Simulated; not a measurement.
## The energy per atom of KS (P-62m)

Wanted: KS (P-62m) at rest, in the settings of the defect cells.

Program: an electronic-structure code. Level of theory: plane-wave PAW DFT, PBEsol; relaxation of a reference phase for chemical potentials; PAW set soft_1. Results are calculated unless marked as measured.

### 1. Set-up

Symmetry: P-62m, No. 189, hexagonal system. The conventional cell has a = 8.513 Å, b = 8.513 Å, c = 5.846 Å, α = 90.00°, β = 90.00°, γ = 120.00°. K has 6 S at 3.22 to 3.31 Å nearest. Nearest to K lie 6 S at 3.14 to 3.21 Å. S has 1 S at 2.13 Å and 6 K at 3.14 to 3.31 Å nearest. Nearest to S lie 1 S at 2.12 Å and 6 K at 3.21 to 3.22 Å. Farther neighbours and most contacts between anions are not listed.

### 2. Reference phase

Cell and atoms are relaxed together, until forces and stress fall under their thresholds.

pbesol/input.yaml

```yaml
crystal:
  lattice:
    - [8.5125437, 0.0, 0.0]
    - [-4.2562719, 7.3720791, 0.0]
    - [0.0, 0.0, 5.8461401]
  atoms:
    - { symbol: K, position: [0.0, 0.64213592, 0.5] }
    - { symbol: K, position: [0.35786408, 0.35786408, 0.5] }
    - { symbol: K, position: [0.64213592, 0.0, 0.5] }
    - { symbol: K, position: [0.0, 0.30714325, 0.0] }
    - { symbol: K, position: [0.69285675, 0.69285675, 0.0] }
    - { symbol: K, position: [0.30714325, 0.0, 0.0] }
    - { symbol: S, position: [0.66666667, 0.33333333, 0.18223921] }
    - { symbol: S, position: [0.66666667, 0.33333333, 0.81776079] }
    - { symbol: S, position: [0.33333333, 0.66666667, 0.81776079] }
    - { symbol: S, position: [0.33333333, 0.66666667, 0.18223921] }
    - { symbol: S, position: [0.0, 0.0, 0.68097611] }
    - { symbol: S, position: [0.0, 0.0, 0.31902389] }
basis:
  ecutwfc: 420
  xc_grid: 2
hamiltonian:
  xc: pbesol
  pseudopotentials: { kind: paw, paw: { folder: soft_1 }, xc_functional: pbe }
kpoints:
  mp_grid: { grid: [4, 4, 5] }
scf:
  occupations: { method: fermi_dirac, width: 0.01 }
  max_iter: 150
output:
  forces: true
  stress: true
relax:
  f_tol: 0.01
  max_steps: 60
  cell: {}
checkpoint:
  write: "../pbesol.run"
  compress: false
  write_wavefunctions: false
  write_every: 100000
```

Started as:

```bash
> dft run input.yaml --threads 4 --pin off --max-ram 15073MiB --backend cpu --events-out ev --progress --plain --runs-dir out
```

Numbers of over 12 decimals in the logs are rounded to 6 here.

What it wrote:

```text
[... repeated set-up lines and file paths are left out, and long positions are rounded to six places ...]
Engine: dft, x86_64-unknown-linux-gnu
Pseudopotentials: kind: paw
Pseudopotential: K, paw, valence charge 9, recommended cutoff 420 eV (normal), soft_1/K.paw
Pseudopotential: S, paw, valence charge 6, recommended cutoff 420 eV (normal), soft_1/S.paw
Functional definition: PBEsol
  exchange = pbesol_x
  correlation = pbesol_c
Crystal: 12 atoms, lattice volume = 366.875 Å³
Basis set: ecut = 420 eV, 7201 PW (Γ), exchange–correlation on 120×120×80 points (8 copies of the dense FFT grid, shifted against one another)
Bands: 57, of which v1, the nominal top of the filled ones, is band 45 counted from 1 (44 counted from 0)
Symmetry: 12 space group operations
Space group: P-62m (ITA 189), of the structure as read, at distance tolerance 7.2e-5 Å
k-points: 12 of 80 (time reversal used)
Non-local potential: K, projectors of the file, l = 0: 3, l = 1: 2, l = 2: 2
Non-local potential: S, projectors of the file, l = 0: 2, l = 1: 2, l = 2: 1
PAW form: soft (Blöchl's): semilocal exchange-correlation on the pseudo side does not see the compensation charge
PAW frozen core: K, regenerated for the run's functional, and the local potential with it (the file was generated under x = pbe(κ = 0.804, μ = 0.219515), c = pbe(β = 0.066725))
PAW frozen core: S, regenerated for the run's functional, and the local potential with it (the file was generated under x = pbe(κ = 0.804, μ = 0.219515), c = pbe(β = 0.066725))
PAW one-centre angular grid: K, 110 points (default); XC on 64 Gauss nodes
PAW one-centre angular grid: S, 110 points (default); XC on 64 Gauss nodes
Initial density: superposition of atomic densities (chi_scale 0.1, normalization cell, long waves kept (reshape's long-wave potential 0.00 eV rms))
Initial wavefunctions: pseudopotential atomic-orbital guess
Functional: x = pbesol(κ = 0.804, μ = 0.123457), c = pbesol(β = 0.046)
SCF iter   1: F=—  HF=-14419.704104 eV  |F-HF|=—  |Δ(HF+E_count)|=         —  Δρ=3.79e-2  dr2=7.81e0  ethr=3.10e-3  ⟨swp⟩=8.6  Hψ=3427  notcnv=0  defer=12
preconditioner: auto → Resta (q_TF=auto, 2.159 Å⁻¹)  ε∞=2.7  [insulator: Δε(μ)=1.541 eV  Ē_g=13.019 eV  σ=0.010 eV  W_gap=1.00  n_scr=58 (ndim 8)  ℏωp=17.1 eV  f_vac=0.000  D(μ)=0.00/eV (n_scr^D=0)  ε∞_Penn≈2.7]
SCF iter   2: F=—  HF=-14417.211198 eV  |F-HF|=—  |Δ(HF+E_count)|=    2.49e0  Δρ=1.58e-2  dr2=1.13e0  ethr=3.10e-3  ⟨swp⟩=3.4  Hψ=1456  notcnv=0  defer=36
SCF iter   3: F=—  HF=-14416.904070 eV  |F-HF|=—  |Δ(HF+E_count)|=   3.07e-1  Δρ=4.93e-3  dr2=1.22e-1  ethr=1.26e-3  ⟨swp⟩=4.0  Hψ=1370  notcnv=0  defer=36
SCF iter   4: F=—  HF=-14416.935199 eV  |F-HF|=—  |Δ(HF+E_count)|=   3.11e-2  Δρ=9.86e-4  dr2=7.81e-3  ethr=1.35e-4  ⟨swp⟩=3.8  Hψ=1394  notcnv=0  defer=36
SCF iter   5: F=—  HF=-14416.945710 eV  |F-HF|=—  |Δ(HF+E_count)|=   1.05e-2  Δρ=2.84e-4  dr2=5.49e-4  ethr=8.67e-6  ⟨swp⟩=4.8  Hψ=1395  notcnv=0  defer=36
SCF iter   6: F=—  HF=-14416.947360 eV  |F-HF|=—  |Δ(HF+E_count)|=   1.65e-3  Δρ=6.51e-5  dr2=2.82e-5  ethr=6.10e-7  ⟨swp⟩=3.2  Hψ=1298  notcnv=0  defer=36
SCF iter   7: F=—  HF=-14416.947110 eV  |F-HF|=—  |Δ(HF+E_count)|=   2.50e-4  Δρ=2.42e-5  dr2=2.26e-6  ethr=3.13e-8  ⟨swp⟩=2.0  Hψ=1260  notcnv=0  defer=36
SCF iter   8: F=—  HF=-14416.947115 eV  |F-HF|=—  |Δ(HF+E_count)|=   4.32e-6  Δρ=5.99e-6  dr2=1.66e-7  ethr=2.52e-9  ⟨swp⟩=2.0  Hψ=1116  notcnv=0  defer=36
SCF iter   9: F=-14416.947115 eV  HF=-14416.947115 eV  |F-HF|=1.57e-8  |Δ(HF+E_count)|=   1.59e-7  Δρ=1.35e-6  dr2=9.00e-9  ethr=1.11e-10  ⟨swp⟩=5.0  Hψ=2280  notcnv=0
SCF 1 converged in 9 iterations: F = -14416.947115 eV  dr2 = 9.00e-9
  greatest PAW one-centre occupation: 0.987 electrons in one spin orbital (limit 2), on the K atom at site 2 (counted from 0), in its partial waves of l = 0
relax step   1: F+E_penalty+E_count = -14416.94711482 eV  Δ(F+E_penalty+E_count) = +0.000e0 eV  max|allowed force component| = 1.190e-1 eV/Å  Δτ_max = 0.0000 Å  P = -0.544 GPa  Ω = 366.875 Å³  (9 SCF iters, dr2 threshold 1.00e-7 eV, accepted)
[... the SCF cycles and remarks between the steps are left out from here to the last step ...]
relax step   2: F+E_penalty+E_count = -14416.96989147 eV  Δ(F+E_penalty+E_count) = -2.278e-2 eV  max|allowed force component| = 4.142e-2 eV/Å  Δτ_max = 0.0123 Å  P = -0.239 GPa  Ω = 359.699 Å³  energy of the carried Pulay correction = +3.633e-4 eV  (5 SCF iters, dr2 threshold 9.90e-7 eV, accepted)
relax step   3: F+E_penalty+E_count = -14416.97595215 eV  Δ(F+E_penalty+E_count) = -6.061e-3 eV  max|allowed force component| = 7.400e-3 eV/Å  Δτ_max = 0.0125 Å  P = +0.028 GPa  Ω = 353.945 Å³  energy of the carried Pulay correction = +6.598e-4 eV  (6 SCF iters, dr2 threshold 1.55e-7 eV, accepted)
relax step   4: F+E_penalty+E_count = -14416.97607813 eV  Δ(F+E_penalty+E_count) = -1.260e-4 eV  max|allowed force component| = 4.805e-3 eV/Å  Δτ_max = 0.0036 Å  P = +0.009 GPa  Ω = 354.123 Å³  energy of the carried Pulay correction = +6.505e-4 eV  (7 SCF iters, accepted)
Initial wavefunctions: pseudopotential atomic-orbital guess (no wavefunctions were taken with the density)
iter 1 solved again at ethr=9.49e-7 eV; its pass at ethr=3.10e-3 eV (dr2=8.54e-4 eV) is discarded
SCF iter   1: F=—  HF=-14416.975868 eV  |F-HF|=—  |Δ(HF+E_count)|=         —  Δρ=1.89e-5  dr2=2.51e-7  ethr=9.49e-7  ⟨swp⟩=7.0  Hψ=5636  notcnv=0  defer=2
eigensolver tolerance schedule: the retry pair's looser diagonalisation over-reported the residual by 3397.34 of it (diagonalisation noise at an unbounded share of the residual, at the tolerance the schedule requests for it); [...]
SCF iter   2: F=—  HF=-14416.975512 eV  |F-HF|=—  |Δ(HF+E_count)|=   3.56e-4  Δρ=1.04e-5  dr2=8.84e-8  ethr=2.79e-10  ⟨swp⟩=4.0  Hψ=1713  notcnv=0  defer=1
SCF iter   3: F=—  HF=-14416.975512 eV  |F-HF|=—  |Δ(HF+E_count)|=   1.39e-7  Δρ=5.87e-6  dr2=2.03e-8  ethr=9.83e-11  ⟨swp⟩=2.4  Hψ=784  notcnv=0  defer=1
SCF iter   4: F=—  HF=-14416.975512 eV  |F-HF|=—  |Δ(HF+E_count)|=   7.60e-8  Δρ=6.52e-7  dr2=2.57e-9  ethr=2.25e-11  ⟨swp⟩=2.1  Hψ=1161  notcnv=0
SCF iter   5: F=—  HF=-14416.975512 eV  |F-HF|=—  |Δ(HF+E_count)|=  8.22e-10  Δρ=2.50e-7  dr2=3.38e-10  ethr=2.86e-12  ⟨swp⟩=2.0  Hψ=789  notcnv=0
SCF iter   6: F=-14416.975512 eV  HF=-14416.975512 eV  |F-HF|=3.64e-11  |Δ(HF+E_count)|=  8.73e-11  Δρ=1.14e-7  dr2=5.29e-11  ethr=1.00e-12  ⟨swp⟩=5.0  Hψ=2264  notcnv=0
SCF 5 converged in 6 iterations: F = -14416.975512 eV  dr2 = 5.29e-11
relax step   5: F+E_penalty+E_count = -14416.97551240 eV  Δ(F+E_penalty+E_count) = +5.657e-4 eV  max|allowed force component| = 4.993e-3 eV/Å  Δτ_max = 0.0000 Å  P = +0.008 GPa  Ω = 354.123 Å³  stress off target by 1.15e-2 GPa  SCF on the basis re-selected at this cell (its energy is not comparable with the rows above)  (6 SCF iters)
basis re-selected at this cell: Δ(F+E_penalty+E_count) = +5.657e-4 eV, ΔP = -0.001 GPa vs the last step (what re-selecting the basis moved, of the pressure what is left beyond the Pulay correction that the steps carried, after the strain that the cell walked [...]
SCF converged after 6 iterations
Free energy (F): -14416.975512 eV
Harris-Foulkes:  -14416.975512 eV  (|F-HF|=3.64e-11)
Internal energy: -14416.975512 eV  (E = F + TS)
E sigma→0 (E₀):  -14416.975512 eV
Fermi energy:    4.540541 eV
--- Per-component energies (eV) ---
  E_band       = -684.675047
  E_kinetic    = 2165.438525
  E_local      = -4431.414141  (includes V_loc(G=0)·N_el)
  E_nonlocal   = 288.758958
  E_hartree    = 1506.657137
  E_xc         = -1332.729668
  E_vxc        = -1483.417986  (∫ρ·V_xc dr)
  E_paw        = -8125.581241  (= ΣΔE_a)
  E_vpaw       = -237.354742  (= ΣTr[D̂ρ^β])
  E_aug_tail   = -0.000026  (compensation charges beyond the density's cutoff)
  E_ewald      = -4489.124063
  E_core_change = 1.019008  (= ΣΔE_core)
  E_smearing   = -0.000000  (= −TS)
  E_closure    = -0.000000  (closes the sum)
  Σ components = -14416.975512   (vs F -14416.975512, Δ=0.00e0)
--- Forces (eV/Å), atoms counted from 1 ---
  atom   1  K     -0.00055997     0.00096990     0.00000000
  atom   2  K     -0.00055997    -0.00096990     0.00000000
  atom   3  K      0.00111994     0.00000000     0.00000000
  atom   4  K      0.00140442    -0.00243253    -0.00000000
  atom   5  K      0.00140442     0.00243253    -0.00000000
  atom   6  K     -0.00280885    -0.00000000     0.00000000
  atom   7  S     -0.00000000     0.00000000     0.00354377
  atom   8  S      0.00000000     0.00000000    -0.00354377
  atom   9  S      0.00000000    -0.00000000    -0.00354377
  atom  10  S     -0.00000000     0.00000000     0.00354377
  atom  11  S     -0.00000000     0.00000000     0.00499278
  atom  12  S      0.00000000     0.00000000    -0.00499278
  max |Σ_I F_I| component: 2.09e-18 eV/Å
--- Stress (GPa, compression-positive) ---
        0.011538       0.000000      -0.000000
        0.000000       0.011538       0.000000
       -0.000000       0.000000       0.001800
  P = ⅓ Tr σ = 0.0083 GPa (0.083 kbar)
--- Relaxed structure (4 steps of the walk, 4 accepted, 1 SCFs on fresh bases) ---
  F+E_penalty+E_count = -14416.97551240 eV   max|allowed force component| = 4.993e-3 eV/Å   (the final SCF, on the basis selected at the relaxed cell)
  cell:  # Å, volume = 354.1225 Å³
    - [8.453105, 2.8665945477565364e-8, 0]
    - [-4.226552, 7.320604, 0]
    - [0, 0, 5.722561]
  atoms:
    - { symbol: K, position: [0, 0.644183, 0.5] }
    - { symbol: K, position: [0.355817, 0.355817, 0.5] }
    - { symbol: K, position: [0.644183, 0, 0.5] }
    - { symbol: K, position: [0, 0.309511, 0] }
    - { symbol: K, position: [0.690489, 0.690489, 0] }
    - { symbol: K, position: [0.309511, -1.0161210721693275e-19, 0] }
    - { symbol: S, position: [0.666667, 0.333333, 0.186637] }
    - { symbol: S, position: [0.666667, 0.333333, 0.813363] }
    - { symbol: S, position: [0.333333, 0.666667, 0.813363] }
    - { symbol: S, position: [0.333333, 0.666667, 0.186637] }
    - { symbol: S, position: [0, 0, 0.685423] }
    - { symbol: S, position: [0, 0, 0.314577] }
```

Elapsed: 13 s, on 4 threads of Intel Xeon Platinum 8488C (Sapphire Rapids), shared host; peak memory 0.85 GiB; 47 s of CPU time.

Step by step:

| step | energy less that of the first step (eV) | largest force component (eV/Å) | pressure (GPa) | volume (Å³) |
| --- | --- | --- | --- | --- |
| 1 | 0.0000 | 0.1190 | -0.54 | 366.88 |
| 2 | -0.0228 | 0.0414 | -0.24 | 359.70 |
| 3 | -0.0288 | 0.0074 | 0.03 | 353.94 |
| 4 | -0.0290 | 0.0048 | 0.01 | 354.12 |
| 5* | -0.0284 | 0.0050 | 0.01 | 354.12 |

Relaxation steps marked * repeat the geometry before them on a plane-wave basis chosen anew for their cell, so energy and pressure can jump there.

Forces are held to the 12 operations that the run works with; a distortion that breaks them can't arise in this run.

| conventional cell, symmetrised | before | after | change |
| --- | --- | --- | --- |
| a (Å) | 8.513 | 8.453 | -0.7 % |
| b (Å) | 8.513 | 8.453 | -0.7 % |
| c (Å) | 5.846 | 5.723 | -2.1 % |
| volume (Å³/atom) | 30.57 | 29.51 | -3.5 % |

The atoms that moved most (Å, as changes of fractional coordinates times the final cell):

| atom | dx | dy | dz | length |
| --- | --- | --- | --- | --- |
| S11 | 0.000 | 0.000 | 0.025 | 0.025 |
| S12 | 0.000 | 0.000 | -0.025 | 0.025 |
| S7 | 0.000 | 0.000 | 0.025 | 0.025 |
| S10 | 0.000 | 0.000 | 0.025 | 0.025 |
| S9 | 0.000 | 0.000 | -0.025 | 0.025 |
| S8 | 0.000 | 0.000 | -0.025 | 0.025 |
| K6 | 0.020 | 0.000 | 0.000 | 0.020 |
| K4 | -0.010 | 0.017 | 0.000 | 0.020 |

Final coordinates:

```xyz
12
Lattice="8.4531 0.0000 0.0000 -4.2266 7.3206 0.0000 0.0000 0.0000 5.7226" Properties=species:S:1:pos:R:3 pbc="T T T"
K    -2.7227    4.7158    2.8613
K     1.5039    2.6048    2.8613
K     5.4453    0.0000    2.8613
K    -1.3082    2.2658    0.0000
K     2.9184    5.0548    0.0000
K     2.6163    0.0000    0.0000
S     4.2266    2.4402    1.0680
S     4.2266    2.4402    4.6545
S     0.0000    4.8804    4.6545
S     0.0000    4.8804    1.0680
S     0.0000    0.0000    3.9224
S     0.0000    0.0000    1.8002
```

This step gave:

```
energy per atom on the program's zero : -1201.4146 eV
```

The relaxation ends with a largest force component of 0.0050 eV/Å and a pressure of 0.01 GPa.

### 3. What came out

| Item | Value |
| --- | --- |
| formation energy from K (bcc) and S (Pnnm) | -0.960 eV/atom |
| volume per atom, start and end | 30.57 and 29.51 Å³ |
| cell vectors at the end, lengths | 8.453, 8.453, 5.723 Å |

What this shows: The cell shrank by 3.5 % in volume. First to last step the energy falls by 0.028 eV, across changes of basis; the largest move, 0.025 Å, is that of S11 and 5 other atoms alike. The energy per atom is on the program's own zero and has a meaning only in differences between runs alike.

[Logs are printed without paths, hosts, clocks, repeated set-up lines and the standing remarks that a program may print on its own settings, such as how far it seeks lower states.]

[Elemental Th, Pa, Ac and Ra were run at their measured lattice, without relaxation.]

[Hosts, paths, dates, database ids (printed as entryN), source tags and the programs' standing remarks are cut or masked in the printed files.]
